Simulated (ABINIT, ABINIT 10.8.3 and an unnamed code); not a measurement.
## NaI (Fm-3m): one GW calculation in two programs

Wanted: a cross-check of GW on NaI (Fm-3m) between programs and kinds of potentials.

Program: ABINIT 10.8.3 and the unnamed code. Level of theory: PBE and many-body steps on it, plane waves. Results are calculated unless marked as measured.

### 1. The starting structure

The structure is cubic, space group Fm-3m (No. 225). The conventional cell has a = 6.473 Å, b = 6.473 Å, c = 6.473 Å, α = 90.00°, β = 90.00°, γ = 90.00°. Na has 6 I at 3.24 Å nearest. I has 6 Na at 3.24 Å nearest. Farther neighbours and most contacts between anions are not listed.

The cell and positions come from the Crystallography Open Database and are kept as given unless a step says otherwise. Spin-orbit coupling is left out unless a step names it.

### 2. Empty states on the mesh, 4×4×4 mesh, 177 bands

This step: ABINIT 10.8.3; DFT, PBE, plane waves, norm-conserving pseudopotentials.

The sums over transitions need many empty states on a uniform mesh; this step solves for them.

run.abi

```
acell 3*1.0 Angstrom
rprim 
  -0.000000000000 3.236400000000 3.236400000000
  3.236400000000 0.000000000000 3.236400000000
  3.236400000000 3.236400000000 0.000000000000
ntypat 2
znucl 11 53
natom 2
typat 1 2
xred 
  0.000000000000 0.000000000000 0.000000000000
  0.500000000000 0.500000000000 0.500000000000
pp_dirpath "pseudos"
pseudos "Na.upf, I.upf"
ecut 38
ngkpt 4 4 4
nshiftk 1
shiftk 0 0 0
kptopt 1
chksymbreak 0
iscf -2
irdden 1
istwfk *1
nband 177
nbdbuf 16
tolwfr 1e-09
nstep 60
prtvol 0
indata_prefix "in"
outdata_prefix "out"
tmpdata_prefix "tmp"
```

Command:

```console
$ OMP_NUM_THREADS=1 mpirun -n 4 abinit run.abi > log
```

Numbers of over 12 decimals in the logs are rounded to 6 here.

Log:

```text
.Version 10.8.3 of ABINIT. v10.8.2 released Aug 2026.

 Symmetries : space group Fm -3 m (#225); Bravais cF (face-center cubic)
[... echo of the input left out ...]
== DATASET  1 ==================================================================
-   mpi_nproc: 4, omp_nthreads: 1 (-1 if OMP is not activated)

--- !DatasetInfo
iteration_state: {dtset: 1, }
dimensions: {natom: 2, nkpt: 8, mband: 177, nsppol: 1, nspinor: 1, nspden: 1, mpw: 5124, }
cutoff_energies: {ecut:  38.0, pawecutdg:  -1.0, }
[...]
3.38638    3.38638    3.51961    3.52078    3.52078    3.52078    3.52119    3.52119
   3.57221    3.57221    3.57221    3.57275    3.76161    3.76161    3.76163    3.89881
   3.90273
 prteigrs : prtvol=0 or 1, do not print more k-points.

== END DATASET(S) ==============================================================
================================================================================

 -outvars: echo values of variables after computation  --------
            nband         177
             nkpt           8
          spgroup         225
 [... the other variables as echoed above ...]

 Calculation completed.
```

Elapsed: 73 s, on 4 MPI ranks of Intel Xeon Platinum 8375C at 2.90GHz (Ice Lake), shared host; peak memory 0.47 GiB; 4.8 min of CPU time.

Numbers from this step:

* gap: 3.639 eV
* k of the valence top: 0, 0, 0
* k of the conduction bottom: 0, 0, 0
* least direct gap: 3.639 eV
* k points computed: 8
* lowest point of the top converged band, above the valence top: 92.0409 eV

On this mesh the gap is 3.639 eV.

The density comes from a self-consistent run that is not shown.

### 3. Screening, 4×4×4 mesh, 70 bands, screening to 114.3 eV

The RPA dielectric matrix is built and inverted for each q.

This step: RPA screening on PBE, plane waves, norm-conserving pseudopotentials.

Changes to run.abi since step 2:

```diff
@@ -20,10 +20,11 @@
 chksymbreak 0
-iscf -2
-irdden 1
 istwfk *1
-nband 177
-nbdbuf 16
-tolwfr 1e-09
-nstep 60
-prtvol 0
+occopt 1
+irdwfk 1
+optdriver 3
+nband 70
+ecuteps 4.2
+inclvkb 2
+awtr 1
+symchi 1
 indata_prefix "in"
```

Log:

```text
.Version 10.8.3 of ABINIT. v10.8.2 released Aug 2026.

 Symmetries : space group Fm -3 m (#225); Bravais cF (face-center cubic)
[... echo of the input left out ...]
== DATASET  1 ==================================================================
-   mpi_nproc: 4, omp_nthreads: 1 (-1 if OMP is not activated)

--- !DatasetInfo
iteration_state: {dtset: 1, }
dimensions: {natom: 2, nkpt: 8, mband: 70, nsppol: 1, nspinor: 1, nspden: 1, mpw: 5124, }
cutoff_energies: {ecut:  38.0, pawecutdg:  -1.0, }
electrons: {nelect:   1.60000000E+01, charge:   0.00000000E+00, occopt:   1.00000000E+00, tsmear:   1.00000000E-02, }

 SCREENING: Calculation of the susceptibility and dielectric matrices

 Based on a program developped by R.W. Godby, V. Olevano, G. Onida, and L. Reining.
 Incorporated in ABINIT by V. Olevano, G.-M. Rignanese, and M. Torrent.
.Using double precision arithmetic ; gwpc =  8

[... cell and pseudopotentials left out ...]
--------------------------------------------------------------------------------

 ==== K-mesh for the wavefunctions ====
 Number of points in the irreducible wedge :     8
[... list of points left out ...]
 Together with 48 symmetry operations and time-reversal symmetry
 yields    64 points in the full Brillouin Zone.

 ==== Q-mesh for the screening function ====
 Number of points in the irreducible wedge :     8
[... list of points left out ...]
 Together with 48 symmetry operations and time-reversal symmetry
 yields    64 points in the full Brillouin Zone.

 setmesh: FFT mesh size selected  =    32x   32x   32
          total number of points  =        32768

 vcoul_init : cutoff-mode = AUXILIARY_FUNCTION
 q-points for optical limit:   1
     1)      0.000010    0.000020    0.000030

- screening: taking advantage of time-reversal symmetry
- Maximum band index for partially occupied states nbvw = 8
- Remaining bands to be divided among processors   nbcw = 62
- Number of bands treated by each node ~15

 Number of electrons calculated from density =   16.0000; Expected =   16.0000
 average of density, n =  0.034971
 r_s =    1.8970
 omega_plasma =   18.0389 [eV]

 calculating chi0 at frequencies [eV] :
  1    0.000000E+00    0.000000E+00
  2    0.000000E+00    1.803886E+01

--------------------------------------------------------------------------------
  q-point number  1        q = ( 0.000000, 0.000000, 0.000000) [r.l.u.]
--------------------------------------------------------------------------------
[... chi0 elements left out ...]
 For q-point:  0.000010 0.000020 0.000030
  dielectric constant =   3.2336
  dielectric constant without local fields =   3.9319

  Average fulfillment of the sum rule on Im[epsilon] for q-point    1 :     57.56  [%]
[... wings left out ...]
  q-point number  2        q = ( 0.250000, 0.000000, 0.000000) [r.l.u.]
--------------------------------------------------------------------------------
[... chi0 elements left out ...]
  Average fulfillment of the sum rule on Im[epsilon] for q-point    2 :     68.53  [%]

 [... 6 further q-points ...]
```

The job ended after 13 s (4 MPI ranks; peak memory 0.87 GiB; 52 s of CPU time).

Numbers from this step:

| Quantity | Value |
| --- | --- |
| ε∞ with local fields, on this mesh, along the program's q direction | 3.234 |
| the same without local fields | 3.932 |
| plasma frequency | 18.04 eV |
| plane waves in the screening matrix | 169 |

Local fields lower ε∞ by 18 %.

### 4. ABINIT, norm-conserving, Godby-Needs plasmon pole

The self-energy is evaluated for the states that the input lists, and the levels follow from it, in one-shot runs by the linearised quasiparticle equation.

This step: G0W0 on PBE, plane waves, norm-conserving pseudopotentials.

Changes to run.abi since step 3:

```diff
@@ -23,8 +23,15 @@
 irdwfk 1
-optdriver 3
+optdriver 4
 nband 70
+gwcalctyp 0
+ecutsigx 38
+symsigma 1
+nkptgw 1
+kptgw 
+  0.0000000000 0.0000000000 0.0000000000
+bdgw 
+  6 12
 ecuteps 4.2
-inclvkb 2
-awtr 1
-symchi 1
+irdscr 1
+ppmodel 1
 indata_prefix "in"
```

Log:

```text
.Version 10.8.3 of ABINIT. v10.8.2 released Aug 2026.

 Symmetries : space group Fm -3 m (#225); Bravais cF (face-center cubic)
[... echo of the input left out ...]
== DATASET  1 ==================================================================
-   mpi_nproc: 4, omp_nthreads: 1 (-1 if OMP is not activated)

--- !DatasetInfo
iteration_state: {dtset: 1, }
dimensions: {natom: 2, nkpt: 8, mband: 70, nsppol: 1, nspinor: 1, nspden: 1, mpw: 5124, }
cutoff_energies: {ecut:  38.0, pawecutdg:  -1.0, }
electrons: {nelect:   1.60000000E+01, charge:   0.00000000E+00, occopt:   1.00000000E+00, tsmear:   1.00000000E-02, }

 SIGMA: Calculation of the GW corrections

 Based on a program developped by R.W. Godby, V. Olevano, G. Onida, and L. Reining.
 Incorporated in ABINIT by V. Olevano, G.-M. Rignanese, and M. Torrent.
.Using double precision arithmetic ; gwpc =  8

[... cell and pseudopotentials left out ...]
--------------------------------------------------------------------------------

 ==== K-mesh for the wavefunctions ====
 Number of points in the irreducible wedge :     8
[... list of points left out ...]
 Together with 48 symmetry operations and time-reversal symmetry
 yields    64 points in the full Brillouin Zone.

 ==== Q-mesh for screening function ====
 Number of points in the irreducible wedge :     8
[... list of points left out ...]
 Together with 48 symmetry operations and time-reversal symmetry
 yields    64 points in the full Brillouin Zone.

 vcoul_init : cutoff-mode = AUXILIARY_FUNCTION
 q-points for optical limit:   1
     1)      0.000010    0.000020    0.000030
 setmesh: FFT mesh size selected  =    50x   50x   50
          total number of points  =       125000

 Number of electrons calculated from density =   16.0000; Expected =   16.0000
 average of density, n =  0.034971
 r_s =    1.8970
 omega_plasma =   18.0389 [eV]

 === KS Band Gaps ===
  >>>> For spin  1
   Minimum direct gap =   3.6392 [eV], located at k-point      :   0.0000  0.0000  0.0000
   Fundamental gap    =   3.6392 [eV], Top of valence bands at :   0.0000  0.0000  0.0000
                                       Bottom of conduction at :   0.0000  0.0000  0.0000
 SIGMA fundamental parameters:
 PLASMON POLE MODEL  1
 number of plane-waves for SigmaX                 5065
 number of plane-waves for SigmaC and W            169
 number of plane-waves for wavefunctions          5065
 number of bands                                    70
 number of independent spin polarizations            1
 number of spinorial components                      1
 number of k-points in IBZ                           8
 number of q-points in IBZ                           8
 number of symmetry operations                      48
 number of k-points in BZ                           64
 number of q-points in BZ                           64
 number of frequencies for dSigma/dE                 9
 frequency step for dSigma/dE [eV]                0.25
 number of omega for Sigma on real axis              0
 max omega for Sigma on real axis  [eV]           0.00
 zcut for avoiding poles [eV]                     0.10

 EPSILON^-1 parameters (SCR file):
 dimension of the eps^-1 matrix on file            169
 dimension of the eps^-1 matrix used               169
 number of plane-waves for wavefunctions          5065
 number of bands                                    70
 number of q-points in IBZ                           8
 number of frequencies                               2
 number of real frequencies                          1
 number of imag frequencies                          1

 matrix elements of self-energy operator (all in [eV])

 Perturbative Calculation

--- !SelfEnergy_ee
iteration_state: {dtset: 1, }
kpoint     : [   0.000,    0.000,    0.000, ]
spin       : 1
KS_gap     :    3.639
QP_gap     :    5.427
Delta_QP_KS:    1.788
data: !SigmaeeData |
     Band     E0 <VxcDFT>   SigX SigC(E0)      Z dSigC/dE  Sig(E)    E-E0       E
        6   0.107 -11.384 -14.313   1.540   0.803  -0.245 -12.499  -1.116  -1.008
        7   0.107 -11.384 -14.313   1.540   0.803  -0.245 -12.499  -1.116  -1.008
        8   0.107 -11.384 -14.313   1.540   0.803  -0.245 -12.499  -1.116  -1.008
        9   3.746  -7.312  -3.615  -2.896   0.840  -0.190  -6.640   0.672   4.418
       10   8.073  -7.141  -3.086  -3.173   0.829  -0.207  -6.410   0.731   8.804
       11   8.073  -7.141  -3.086  -3.173   0.829  -0.207  -6.410   0.731   8.804
       12   8.073  -7.141  -3.086  -3.173   0.829  -0.207  -6.410   0.731   8.804

== END DATASET(S) ==============================================================
================================================================================

 -outvars: echo values of variables after computation  --------
           etotal      0.0000000000E+00
            nband          70
             nkpt           8
          spgroup         225
 [... the other variables as echoed above ...]

 Calculation completed.
```

Run time: 4.6 s. Hardware: 4 MPI ranks; peak memory 0.72 GiB.

Numbers from this step:

| Property | Result |
| --- | --- |
| G0W0 gap on the points computed | 5.426 eV |
| starting gap on the mesh | 3.639 eV |
| k of the valence top | 0, 0, 0 |
| k of the conduction bottom | 0, 0, 0 |
| Z at the valence top | 0.803 |
| Z at the conduction bottom | 0.84 |
| least direct G0W0 gap on the computed points | 5.426 eV |

The gap on the mesh goes from 3.64 eV to 5.43 eV, a correction of +1.79 eV.

### 5. Screening, 4×4×4 mesh, 70 bands, screening to 114.3 eV

This step: RPA screening on PBE, plane waves, norm-conserving pseudopotentials.

Changes to run.abi since step 4:

```diff
@@ -23,15 +23,14 @@
 irdwfk 1
-optdriver 4
+optdriver 3
 nband 70
-gwcalctyp 0
-ecutsigx 38
-symsigma 1
-nkptgw 1
-kptgw 
-  0.0000000000 0.0000000000 0.0000000000
-bdgw 
-  6 12
 ecuteps 4.2
-irdscr 1
-ppmodel 1
+inclvkb 2
+awtr 1
+symchi 1
+gwcalctyp 2
+nfreqre 16
+freqremax 40 eV
+nfreqim 8
+spmeth 1
+nomegasf 120
 indata_prefix "in"
```

Log:

```text
.Version 10.8.3 of ABINIT. v10.8.2 released Aug 2026.

 Symmetries : space group Fm -3 m (#225); Bravais cF (face-center cubic)
[... echo of the input left out ...]
== DATASET  1 ==================================================================
-   mpi_nproc: 4, omp_nthreads: 1 (-1 if OMP is not activated)

--- !DatasetInfo
iteration_state: {dtset: 1, }
dimensions: {natom: 2, nkpt: 8, mband: 70, nsppol: 1, nspinor: 1, nspden: 1, mpw: 5124, }
cutoff_energies: {ecut:  38.0, pawecutdg:  -1.0, }
electrons: {nelect:   1.60000000E+01, charge:   0.00000000E+00, occopt:   1.00000000E+00, tsmear:   1.00000000E-02, }

 SCREENING: Calculation of the susceptibility and dielectric matrices

 Based on a program developped by R.W. Godby, V. Olevano, G. Onida, and L. Reining.
 Incorporated in ABINIT by V. Olevano, G.-M. Rignanese, and M. Torrent.
.Using double precision arithmetic ; gwpc =  8

[... cell and pseudopotentials left out ...]
--------------------------------------------------------------------------------

 ==== K-mesh for the wavefunctions ====
 Number of points in the irreducible wedge :     8
[... list of points left out ...]
 Together with 48 symmetry operations and time-reversal symmetry
 yields    64 points in the full Brillouin Zone.

 ==== Q-mesh for the screening function ====
 Number of points in the irreducible wedge :     8
[... list of points left out ...]
 Together with 48 symmetry operations and time-reversal symmetry
 yields    64 points in the full Brillouin Zone.

 setmesh: FFT mesh size selected  =    32x   32x   32
          total number of points  =        32768

 vcoul_init : cutoff-mode = AUXILIARY_FUNCTION
 q-points for optical limit:   1
     1)      0.000010    0.000020    0.000030

- screening: taking advantage of time-reversal symmetry
- Maximum band index for partially occupied states nbvw = 8
- Remaining bands to be divided among processors   nbcw = 62
- Number of bands treated by each node ~15

 Number of electrons calculated from density =   16.0000; Expected =   16.0000
 average of density, n =  0.034971
 r_s =    1.8970
 omega_plasma =   18.0389 [eV]

 calculating chi0 at frequencies [eV] :
  1    0.000000E+00    0.000000E+00
  2    2.666667E+00    0.000000E+00
  3    5.333333E+00    0.000000E+00
[...]
23    0.000000E+00    4.594183E+01
 24    0.000000E+00    6.468659E+01

--------------------------------------------------------------------------------
  q-point number  1        q = ( 0.000000, 0.000000, 0.000000) [r.l.u.]
--------------------------------------------------------------------------------
[... chi0 elements left out ...]
  [... further frequencies ...]

 No. of calculated frequencies >  15, stop printing
 For q-point:  0.000010 0.000020 0.000030
  dielectric constant =   3.2559
  dielectric constant without local fields =   3.9593

  Average fulfillment of the sum rule on Im[epsilon] for q-point    1 :     57.56  [%]
[... wings left out ...]
  q-point number  2        q = ( 0.250000, 0.000000, 0.000000) [r.l.u.]
--------------------------------------------------------------------------------
[... chi0 elements left out ...]
  [... further frequencies ...]

 No. of calculated frequencies >  15, stop printing
  Average fulfillment of the sum rule on Im[epsilon] for q-point    2 :     68.54  [%]

 [... 6 further q-points ...]
```

It took 34 s on 4 MPI ranks; peak memory 1.1 GiB; 2.2 min of CPU time.

This step gave:

```
ε∞ with local fields, on this mesh, along the program's q direction : 3.256
the same without local fields                                       : 3.959
plasma frequency                                                    : 18.04 eV
plane waves in the screening matrix                                 : 169
```

(Continued in part 2 of 2.)

[Paths, hosts, dates, memory and timing lines, banners, echoed tables and standing remarks are left out of the program output.]

[Logs are printed without paths, hosts, clocks, repeated set-up lines and the standing remarks that a program may print on its own settings, such as how far it seeks lower states.]

[Runs of the session that timed out or met a known fault of the program may be left out.]

[Hosts, paths, dates, database ids (printed as entryN), source tags and the programs' standing remarks are cut or masked in the printed files.]

[G0W0 gaps are taken among the corrected bands and points alone; a level outside them can change the order at an edge.]

[Where the unnamed code stands beside ABINIT at settings called matched, ABINIT's density can come from a denser mesh and the files from another edition; pairs whose starting gaps differed by over 0.03 eV were left out, so agreement reads better than it is.]
